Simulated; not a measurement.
## MgF2: valence-band photoemission

Wanted: projected DOS of MgF2, weighted into photoemission and X-ray emission spectra, at several levels of theory.

Main program and level: unnamed code; DFT, PBE, plane-wave PAW, default files, scalar-relativistic, in the first sound run; inputs show where later runs differ.

**1. Starting point**

It takes space group P4_2/mnm (No. 136, tetragonal). The conventional cell has a = 4.625 Å, b = 4.625 Å, c = 3.052 Å, α = 90.00°, β = 90.00°, γ = 90.00°. Nearest to Mg lie 6 F at 1.98 to 2.00 Å. F has 3 Mg at 1.98 to 2.00 Å nearest. Farther neighbours and most contacts between anions are not listed.

**2. Self-consistent run, DOS and bands**

The base run gives the projected DOS, from which the spectra are built. The DOS is taken on a denser mesh than the density.

File input.yaml:

```yaml
crystal:
  lattice:
    - [4.625, 0.0, 0.0]
    - [0.0, 4.625, 0.0]
    - [0.0, 0.0, 3.052]
  atoms:
    - { symbol: Mg, position: [0.5, 0.5, 0.5] }
    - { symbol: Mg, position: [0.0, 0.0, 0.0] }
    - { symbol: F, position: [0.803, 0.197, 0.5] }
    - { symbol: F, position: [0.697, 0.697, 0.0] }
    - { symbol: F, position: [0.197, 0.803, 0.5] }
    - { symbol: F, position: [0.303, 0.303, 0.0] }
kpoints:
  mp_grid: { grid: [6, 6, 8] }
  band_path:
    path:
      - [[0.0, 0.0, 0.0], [0.0, 0.5, 0.0], [0.5, 0.5, 0.0], [0.0, 0.0, 0.0], [0.0, 0.0, 0.5], [0.0, 0.5, 0.5], [0.5, 0.5, 0.5], [0.0, 0.0, 0.5]]
      - [[0.0, 0.5, 0.0], [0.0, 0.5, 0.5]]
      - [[0.5, 0.5, 0.0], [0.5, 0.5, 0.5]]
    npoints: 10
scf:
  occupations: { method: fermi_dirac, width: 0.02 }
  n_extra_bands: 16
hamiltonian:
  xc: pbe
  pseudopotentials: { kind: paw }
output:
  forces: true
  stress: true
  dos:
    projected: true
    de: 0.05
    e_range: [-30, 12]
    nscf_kmesh: { grid: [10, 10, 14] }
  fatbands: true
  write_density: true
  write_potential: true
  elf: true
  volumetric_format: npy
```

Launch:

```sh
$ dft run input.yaml --threads 2 --pin off --max-ram 4096MiB --backend cpu --events-out ev --progress --plain --runs-dir out
```

Numbers of over 12 decimals in the logs are rounded to 6 here.

Log:

```text
scf.n_extra_bands = 16 over 24 filled bands (N_el = 48.0): the run solves 40 bands
Engine: dft, x86_64-unknown-linux-gnu
Pseudopotentials: kind: paw
Pseudopotential: Mg, paw, valence charge 10, recommended cutoff 420 eV (normal), Mg.paw
Pseudopotential: F, paw, valence charge 7, recommended cutoff 420 eV (normal), F.paw
Functional definition: PBE
  parameter kappa = 0.804
  parameter beta = 0.066725
  exchange = pbe_x(kappa = kappa, mu = beta*pi^2/3)
  correlation = pbe_c(beta = beta)
Crystal: 6 atoms, lattice volume = 65.284 Å³
Basis set: ecut = 420 eV, 1259 PW (Γ), exchange–correlation on 64×64×48 points (8 copies of the dense FFT grid, shifted against one another)
Bands: 40, of which v1, the nominal top of the filled ones, is band 24 counted from 1 (23 counted from 0)
Symmetry: 16 space group operations
Space group: P42/mnm (ITA 136), of the structure as read, at distance tolerance 4.0e-5 Å
k-points: 50 of 288
Non-local potential: Mg, projectors of the file, l = 0: 3, l = 1: 2, l = 2: 1
Non-local potential: F, projectors of the file, l = 0: 2, l = 1: 2, l = 2: 1
PAW form: soft (Blöchl's): semilocal exchange-correlation on the pseudo side does not see the compensation charge
PAW one-centre angular grid: Mg, 110 points (default); XC on 64 Gauss nodes
PAW one-centre angular grid: F, 110 points (default); XC on 64 Gauss nodes
Initial density: superposition of atomic densities (neutral atoms: chi_scale 0, normalization atom), corrected by the library's trained network
Initial wavefunctions: pseudopotential atomic-orbital guess
Functional: x = pbe(κ = 0.804, μ = 0.219515), c = pbe(β = 0.066725)
SCF iter   1: F=—  HF=-7091.069761 eV  |F-HF|=—  |Δ(HF+E_count)|=         —  Δρ=6.86e-4  dr2=1.79e-4  ethr=1.77e-3  ⟨swp⟩=6.0  Hψ=9383  notcnv=0  defer=168
preconditioner: auto → Resta (q_TF=auto, 2.592 Å⁻¹)  ε∞=2.2  [insulator: Δε(μ)=7.128 eV  Ē_g=23.827 eV  σ=0.020 eV  W_gap=1.00  n_scr=18 (ndim 8)  ℏωp=26.0 eV  f_vac=0.092  D(μ)=0.00/eV (n_scr^D=0)  ε∞_Penn≈2.2]
SCF iter   2: F=—  HF=-7091.069808 eV  |F-HF|=—  |Δ(HF+E_count)|=   4.67e-5  Δρ=4.06e-4  dr2=7.68e-5  ethr=3.72e-7  ⟨swp⟩=2.2  Hψ=3709  notcnv=0  defer=377
SCF iter   3: F=—  HF=-7091.070011 eV  |F-HF|=—  |Δ(HF+E_count)|=   2.03e-4  Δρ=2.79e-4  dr2=3.06e-5  ethr=1.60e-7  ⟨swp⟩=2.0  Hψ=2711  notcnv=0  defer=377
SCF iter   4: F=—  HF=-7091.070006 eV  |F-HF|=—  |Δ(HF+E_count)|=   5.72e-6  Δρ=5.25e-5  dr2=1.04e-6  ethr=6.37e-8  ⟨swp⟩=2.0  Hψ=2140  notcnv=0  defer=377
SCF iter   5: F=—  HF=-7091.070006 eV  |F-HF|=—  |Δ(HF+E_count)|=   9.03e-8  Δρ=2.93e-5  dr2=2.95e-7  ethr=2.17e-9  ⟨swp⟩=2.2  Hψ=2399  notcnv=0  defer=377
SCF iter   6: F=-7091.070006 eV  HF=-7091.070006 eV  |F-HF|=8.00e-9  |Δ(HF+E_count)|=   3.79e-7  Δρ=6.91e-6  dr2=1.44e-8  ethr=2.08e-10  ⟨swp⟩=14.0  Hψ=14807  notcnv=0
SCF 1 converged in 6 iterations: F = -7091.070006 eV  dr2 = 1.44e-8
  greatest PAW one-centre occupation: 1.000 electrons in one spin orbital (limit 2), on the Mg atom at site 1 (counted from 0), in its partial waves of l = 0
NSCF: frozen V_eff on 93 k-points
NSCF: frozen V_eff on 168 k-points
SCF converged after 6 iterations
Free energy (F): -7091.070006 eV
Harris-Foulkes:  -7091.070006 eV  (|F-HF|=8.00e-9)
Internal energy: -7091.070006 eV  (E = F + TS)
E sigma→0 (E₀):  -7091.070006 eV
Fermi energy:    6.008607 eV
--- Per-component energies (eV) ---
  E_band       = -818.077437
  E_kinetic    = 987.649338
  E_local      = -5308.384401  (includes V_loc(G=0)·N_el)
  E_nonlocal   = 483.932199
  E_hartree    = 1914.117632
  E_xc         = -380.943425
  E_vxc        = -488.813376  (∫ρ·V_xc dr)
  E_paw        = -1387.884876  (= ΣΔE_a)
  E_vpaw       = -320.711328  (= ΣTr[D̂ρ^β])
  E_aug_tail   = 0.008348  (compensation charges beyond the density's cutoff)
  E_ewald      = -3399.564823
  E_smearing   = -0.000000  (= −TS)
  E_closure    = -0.000000  (closes the sum)
  Σ components = -7091.070006   (vs F -7091.070006, Δ=0.00e0)
--- Forces (eV/Å), atoms counted from 1 ---
  atom   1  Mg     0.00000000     0.00000000     0.00000000
  atom   2  Mg     0.00000000    -0.00000000     0.00000000
  atom   3  F     -0.01653686     0.01653686     0.00000000
  atom   4  F      0.01653686     0.01653686     0.00000000
  atom   5  F      0.01653686    -0.01653686     0.00000000
  atom   6  F     -0.01653686    -0.01653686     0.00000000
  max |Σ_I F_I| component: 3.47e-18 eV/Å
--- Stress (GPa, compression-positive) ---
        4.448642       0.000000       0.000000
        0.000000       4.448642       0.000000
        0.000000       0.000000       4.752553
  P = ⅓ Tr σ = 4.5499 GPa (45.499 kbar)
--- Band table (eV; the first three rows and the last of 50) ---
  k-point 0: bands = [... 20 lower, 1.7170, 2.1202, 2.1202, 2.4396, 9.5740, 14.7306, 14.7306, 16.2106, ... 12 higher]
  k-point 1: bands = [... 20 lower, 1.4262, 2.0685, 2.0685, 2.3640, 10.0388, 15.0815, 15.0815, 16.4122, ... 12 higher]
  k-point 2: bands = [... 20 lower, 0.8413, 1.9214, 1.9214, 2.1365, 11.2086, 15.9630, 15.9630, 16.5133, ... 12 higher]
  k-point 49: bands = [... 20 lower, 1.8323, 1.8323, 1.9617, 1.9617, 15.7851, 15.7851, 15.7920, 15.7920, ... 12 higher]
```

It took 5.8 s on 2 threads of AMD EPYC 9R45, shared host; peak memory 0.54 GiB; 11 s of CPU time.

In the SCF lines HF is the Harris–Foulkes energy and dr2 the Hartree energy of the density residual, in eV; the loop may stop once dr2 is under the threshold and the program's other checks hold. Hψ counts applications of the Hamiltonian.

This step gave:

| Property | Result |
| --- | --- |
| free energy | -7091.0700 eV |
| Fermi energy | 6.009 eV |
| symmetry operations | 16 |
| pressure | 4.550 GPa |
| gap on the k-mesh | 7.134 eV |
| zero of energy | valence-band maximum |
| share of occupied states in no projected shell | 0.0057 of the occupied states in the window |
| gap on the path | 7.134 eV |
| least direct gap on the path | 7.134 eV |
| valence top on path | 0 eV |

The electronic bands at the labelled points (eV, zero at the valence-band maximum; v1 is the highest filled band, c1 the lowest empty one):

```
    point     v4     v3     v2     v1
        Γ  -0.72  -0.32  -0.32   0.00
  halfway  -0.82  -0.80  -0.36  -0.15
        X  -0.97  -0.97  -0.38  -0.38
  halfway  -1.06  -1.06  -0.52  -0.52
        M  -0.94  -0.94  -0.77  -0.77
  halfway  -1.06  -0.88  -0.49  -0.27
        Γ  -0.72  -0.32  -0.32   0.00
  halfway  -1.60  -0.52  -0.52  -0.30
        Z  -1.15  -1.15  -0.85  -0.85
  halfway  -0.94  -0.94  -0.77  -0.77
        R  -0.73  -0.73  -0.66  -0.66
  halfway  -0.71  -0.71  -0.57  -0.57
        A  -0.61  -0.61  -0.48  -0.48
  halfway  -0.87  -0.76  -0.70  -0.69
        Z  -1.15  -1.15  -0.85  -0.85
jump to X  -0.97  -0.97  -0.38  -0.38
  halfway  -0.92  -0.92  -0.47  -0.47
        R  -0.73  -0.73  -0.66  -0.66
jump to M  -0.94  -0.94  -0.77  -0.77
  halfway  -0.69  -0.69  -0.62  -0.62
        A  -0.61  -0.61  -0.48  -0.48
```

Of the projections kept (Mg s, F p, not projected), the largest for each band there; the rest of the weight can lie on other orbitals:

```csv
point,v4,v3,v2,v1
Γ,F p 1.00,F p 1.00,F p 1.00,F p 1.00
X,F p 0.99,F p 0.99,F p 0.99,F p 0.99
M,F p 0.99,F p 0.99,F p 0.99,F p 0.99
Γ,F p 1.00,F p 1.00,F p 1.00,F p 1.00
Z,F p 0.99,F p 0.99,F p 0.99,F p 0.99
R,F p 0.99,F p 0.99,F p 1.00,F p 1.00
```

The DOS has structure finer than the step of the table below, so its rows give means over 2 eV, whole bins alone (the curve runs from -22.2 to 15.5 eV). Peaks (eV: height): total -20.1: 12.0, -19.9: 33.3, -1.3: 15.1, -0.7: 12.8; F 2p -3.3: 5.03, -1.3: 14.9, -0.7: 12.7; Mg 3s -20.3: 0.644, -3.4: 0.387, 11.3: 0.615, 13.8: 0.574; Mg 3p* 13.9: 2.18, 15.3: 3.21; F 2s -20.1: 11.5, -19.9: 33.1.

* holds the states left over by the projection beside any projected weight of its own. Table of DOS by E, zero at the valence-band maximum; means over each step; values in states/eV/cell:

```
E (eV)  total     F 2p    Mg 3s   Mg 3p*     F 2s
   -20   4.00  0.00503    0.169  0.00210     3.82
   -18      0        0        0        0        0
   -16      0        0        0        0        0
   -14      0        0        0        0        0
   -12      0        0        0        0        0
   -10      0        0        0        0        0
    -8      0        0        0        0        0
    -6      0        0        0        0        0
    -4   1.54     1.41    0.102   0.0124  0.00988
    -2   7.13     6.97   0.0721   0.0665   0.0169
     0   3.34     3.32  0.00224   0.0144  0.00119
     2      0        0        0        0        0
     4      0        0        0        0        0
     6      0        0        0        0        0
     8  0.195   0.0121    0.144  0.00375   0.0350
    10  0.631   0.0530    0.444   0.0740   0.0597
    12   1.43   0.0647    0.537    0.795   0.0332
    14   1.95   0.0490    0.310     1.58   0.0104
```

Simulated valence spectra by photon energy, shown to 13 eV, since a deeper line would dwarf them at some energies; the 100 % can be that line's tail at the edge; this run's widths, added to any smearing of the DOS itself: Gaussian 0.35 eV, Lorentzian 0.2 eV plus 0.03 an eV of depth. Table of intensity by binding energy, zero at the valence-band maximum; values in % of the maximum within 13 eV:

```csv
binding energy (eV),21.2 eV,60 eV,1486.7 eV,8047.8 eV,9251.7 eV
-1,1.91,1.92,2.40,4.38,4.34
0,16.2,16.2,16.4,15.6,14.5
1,84.4,84.4,83.9,73.2,66.8
2,63.9,63.9,68.6,85.8,82.3
3,43.0,43.0,50.8,88.0,87.1
4,8.34,8.34,11.3,25.8,26.0
5,1.40,1.42,2.54,7.61,7.73
6,0.672,0.694,1.82,6.85,7.02
7,0.408,0.433,1.69,7.28,7.49
8,0.277,0.306,1.76,8.20,8.45
9,0.201,0.236,1.95,9.56,9.86
10,0.153,0.195,2.26,11.4,11.8
11,0.120,0.173,2.72,14.0,14.4
12,-,0.164,3.38,17.6,18.2
```

Maxima picked by a test of local sharpness, so broad peaks and shoulders can be missing; peaks within 0.45 eV of a curve's cut are left out. Valence peaks, by row:

```
photon energy (eV)  binding energy (eV)  height (% of the maximum within 13 eV)  main shell  its share (%)
              21.2                1.321                                     100        F 2p          99.95
              21.2               0.6714                                   91.93        F 2p          99.98
                60                19.97                                   21.22        F 2s             99
                60                1.321                                     100        F 2p           99.9
                60               0.6714                                   91.91        F 2p          99.94
              1487                19.97                                    1045        F 2s          99.57
              1487                1.321                                     100        F 2p           96.4
              1487               0.6714                                   90.43        F 2p          98.03
              8048                19.97                                    5581        F 2s          99.45
              8048                3.271                                     100       Mg 3s          41.37
              8048                2.171                                   86.84        F 2p          47.68
              8048                1.321                                   90.25        F 2p          77.62
              8048               0.6714                                   74.18        F 2p          86.84
              9252                19.97                                    5768        F 2s          99.44
              9252                3.271                                     100       Mg 3s          43.53
              9252                2.221                                   83.94        F 2p          42.66
              9252                1.371                                   83.04        F 2p          73.42
              9252               0.6714                                   67.05        F 2p           84.9
```

The intensity has structure finer than the step of the table below, so its rows give means over 1 eV, whole bins alone (the curve runs from -22.2 to 1.40 eV). Peaks (eV: height): Mg L2,3 -20.3: 97.0, -3.3: 99.2; F K -1.3: 99.9; F K, E along x -0.6: 108; F K, E along y -0.6: 108; F K, E along z -1.4: 119.

Shapes are the site's partial DOS without matrix elements, which overweights lines from ligand s bands. The intensity by emission energy less the core level's binding energy, zero at the valence-band maximum; means over each step; values in % of the unpolarised maximum:

```csv
emission energy less the core level's binding energy (eV),"Mg L2,3",F K,"F K, E along x","F K, E along y","F K, E along z"
-21,40.4,0.0500,0.0537,0.0537,0.0426
-20,68.6,0.0897,0.101,0.101,0.0674
-19,10.3,0.0525,0.0555,0.0555,0.0464
-18,2.73,0.0452,0.0455,0.0455,0.0445
-17,1.28,0.0488,0.0487,0.0487,0.0491
-16,0.750,0.0551,0.0547,0.0547,0.0559
-15,0.497,0.0635,0.0629,0.0629,0.0646
-14,0.358,0.0742,0.0735,0.0735,0.0757
-13,0.274,0.0882,0.0873,0.0873,0.0900
-12,0.222,0.107,0.106,0.106,0.109
-11,0.189,0.132,0.131,0.131,0.135
-10,0.170,0.168,0.166,0.166,0.171
-9,0.165,0.221,0.219,0.219,0.225
-8,0.177,0.305,0.302,0.302,0.310
-7,0.219,0.452,0.450,0.450,0.456
-6,0.343,0.755,0.759,0.759,0.748
-5,0.931,1.68,1.75,1.75,1.54
-4,30.5,12.7,14.5,14.5,8.90
-3,71.5,45.1,43.8,43.8,47.6
-2,32.3,70.2,58.6,58.6,93.2
-1,7.48,93.6,96.1,96.1,88.5
0,0.684,29.9,38.5,38.5,12.8
```

Window up to 15.5 eV. Shell moments, by row:

| element | shell | occupied states an atom | centre of occupied part (eV) | rms width of occupied part (eV) | centre up to the window's top (eV) | rms width up to the window's top (eV) |
| --- | --- | --- | --- | --- | --- | --- |
| Mg | 3s | 0.3448 | -11.43 | 8.722 | 7.216 | 9.905 |
| Mg | 3p* | 0.09542 | -2.313 | 2.797 | 13.38 | 3.011 |
| F | 2s | 1.923 | -19.9 | 1.504 | -18.84 | 5.771 |
| F | 2p | 5.854 | -1.673 | 1.013 | -1.453 | 2.007 |

Valence density in the ab plane at fractional z = 0.000, with atoms of Mg and F within 0.2 Å of it. It is the smooth field of the valence electrons, not physical close to the nuclei.

Ten steps, logarithmic in the rise over the least value, from '0' (0 e/Å³) to '9' (26 e/Å³), each cell a mean:
```
96200000000148
53000000122224
00000001355421
00000002578520
00000002577520
00000001355310
00011100122100
00134320000000
01367631000000
01478741000000
01367631000000
31234310000002
75111100000036
97300000000059
```
Columns run along a (4.6 Å), rows up along b (4.6 Å). Atoms in or near the plane, at fractional coordinates: Mg at (0.00, 0.00), F at (0.70, 0.70), F at (0.30, 0.30).

ELF in the ab plane at fractional z = 0.000, with atoms of Mg and F within 0.2 Å of it. It is the smooth field of the valence electrons, not physical close to the nuclei.

Values, 14 rows by 14 columns, each cell a mean:
```
0.33 0.38 0.15 0.01 0.02 0.01 0.01 0.06 0.20 0.31 0.26 0.08 0.23 0.38
0.31 0.20 0.04 0.02 0.02 0.01 0.04 0.30 0.57 0.70 0.70 0.42 0.13 0.23
0.05 0.02 0.02 0.02 0.02 0.02 0.12 0.55 0.77 0.80 0.80 0.77 0.42 0.08
0.02 0.02 0.02 0.02 0.01 0.03 0.20 0.67 0.79 0.63 0.60 0.80 0.70 0.26
0.03 0.01 0.01 0.01 0.02 0.03 0.17 0.64 0.78 0.64 0.63 0.80 0.70 0.31
0.02 0.01 0.03 0.07 0.09 0.07 0.07 0.40 0.72 0.78 0.79 0.77 0.57 0.20
0.01 0.06 0.22 0.42 0.48 0.35 0.12 0.11 0.40 0.64 0.67 0.55 0.30 0.06
0.04 0.28 0.60 0.77 0.79 0.74 0.51 0.12 0.07 0.17 0.20 0.12 0.04 0.01
0.08 0.45 0.75 0.78 0.69 0.75 0.74 0.35 0.07 0.03 0.03 0.02 0.01 0.01
0.09 0.50 0.79 0.72 0.49 0.69 0.79 0.48 0.09 0.02 0.01 0.02 0.02 0.02
0.04 0.31 0.73 0.79 0.72 0.78 0.77 0.42 0.07 0.01 0.02 0.02 0.02 0.01
0.18 0.11 0.34 0.73 0.79 0.75 0.60 0.22 0.03 0.01 0.02 0.02 0.04 0.15
0.37 0.30 0.11 0.31 0.50 0.45 0.28 0.06 0.01 0.01 0.02 0.02 0.20 0.38
0.24 0.37 0.18 0.04 0.09 0.08 0.04 0.01 0.02 0.03 0.02 0.05 0.31 0.33
```
Columns run along a (4.6 Å), rows up along b (4.6 Å). Atoms in or near the plane, at fractional coordinates: Mg at (0.00, 0.00), F at (0.70, 0.70), F at (0.30, 0.30).

Electrostatic potential energy in the ab plane at fractional z = 0.000, with atoms of Mg and F within 0.2 Å of it. With pseudopotentials it is smooth inside the atoms' cores, unlike the true potential.

Ten even steps from '_' (-52 eV) to '@' (11 eV), each cell a mean:
```
__..**%%@@@@@@@@@@@@@@%%++__
==**%%@@@@@@@@@@@@@@%%%%##++
%%%%@@@@@@@@@@@@##====##%%%%
@@@@@@@@@@@@@@@@++::::==%%@@
@@@@@@@@@@@@@@@@++::::==@@@@
@@@@@@@@@@@@@@@@##++++##@@@@
@@@@@@@@@@@@@@@@@@@@@@@@@@@@
@@@@@@%%**##@@@@@@@@@@@@@@@@
@@@@%%==::--##@@@@@@@@@@@@@@
@@@@##::::::**@@@@@@@@@@@@@@
%%%%%%==::==%%@@@@@@@@@@@@%%
**##%%%%##%%@@@@@@@@@@@@%%**
..--##%%@@@@@@@@@@@@@@%%**..
__..**%%@@@@@@@@@@@@@@%%==__
```
Columns run along a (4.6 Å; values clipped at the 3rd and 97th percentile), rows up along b (4.6 Å). Atoms in or near the plane, at fractional coordinates: Mg at (0.00, 0.00), F at (0.70, 0.70), F at (0.30, 0.30).

The spectra weight each projected shell by its atomic cross section (Dirac–Hartree–Slater) and angular factor, for linear light with the analyser at 0° from the polarisation. Broadening, on top of any smearing of the DOS itself: a Gaussian of 0.35 eV and a Lorentzian of 0.2 eV plus 0.03 times the binding energy (full widths), Fermi edge at 300 K. Curves are cut 10 eV under the photon energy, above any shell that the free atom's threshold puts out of reach, or at the lower edge of the window: 11.2 eV at 21.2 eV, 22.2 eV at 60 eV, 22.2 eV at 1486.7 eV, 22.2 eV at 8047.8 eV and 22.2 eV at 9251.7 eV. A star in tables and legends marks shells that hold the states left over by the projection (0.6 % of the filled ones), a stand-in for orbitals that the files don't project on. Dipole terms alone, which is rough above 3 keV; no background, satellites or final-state effects.

How the area divides among the shells (%):

```
shell  21.2 eV  60 eV  1486.7 eV  8047.8 eV  9251.7 eV
 F 2s      0.0   11.7       86.3       96.6       96.8
 F 2p     99.8   88.1       12.7        1.9        1.7
```

At this lattice the functional leaves a pressure of 4.5 GPa, which widens the bands against the functional's own equilibrium.

[end of part 1 of 3]

[Logs are printed without paths, hosts, clocks, repeated set-up lines and the standing remarks that a program may print on its own settings, such as how far it seeks lower states.]

[Hosts, paths, dates, database ids (printed as entryN), source tags and the programs' standing remarks are cut or masked in the printed files.]

[Maps of the electrostatic potential energy from the program leave out the sawtooth potential of an applied field or a dipole correction, so their vacuum need not be flat; work functions include it.]

[Peak lists hold at most the 14 tallest peaks of each spectrum; further lines can be left out.]
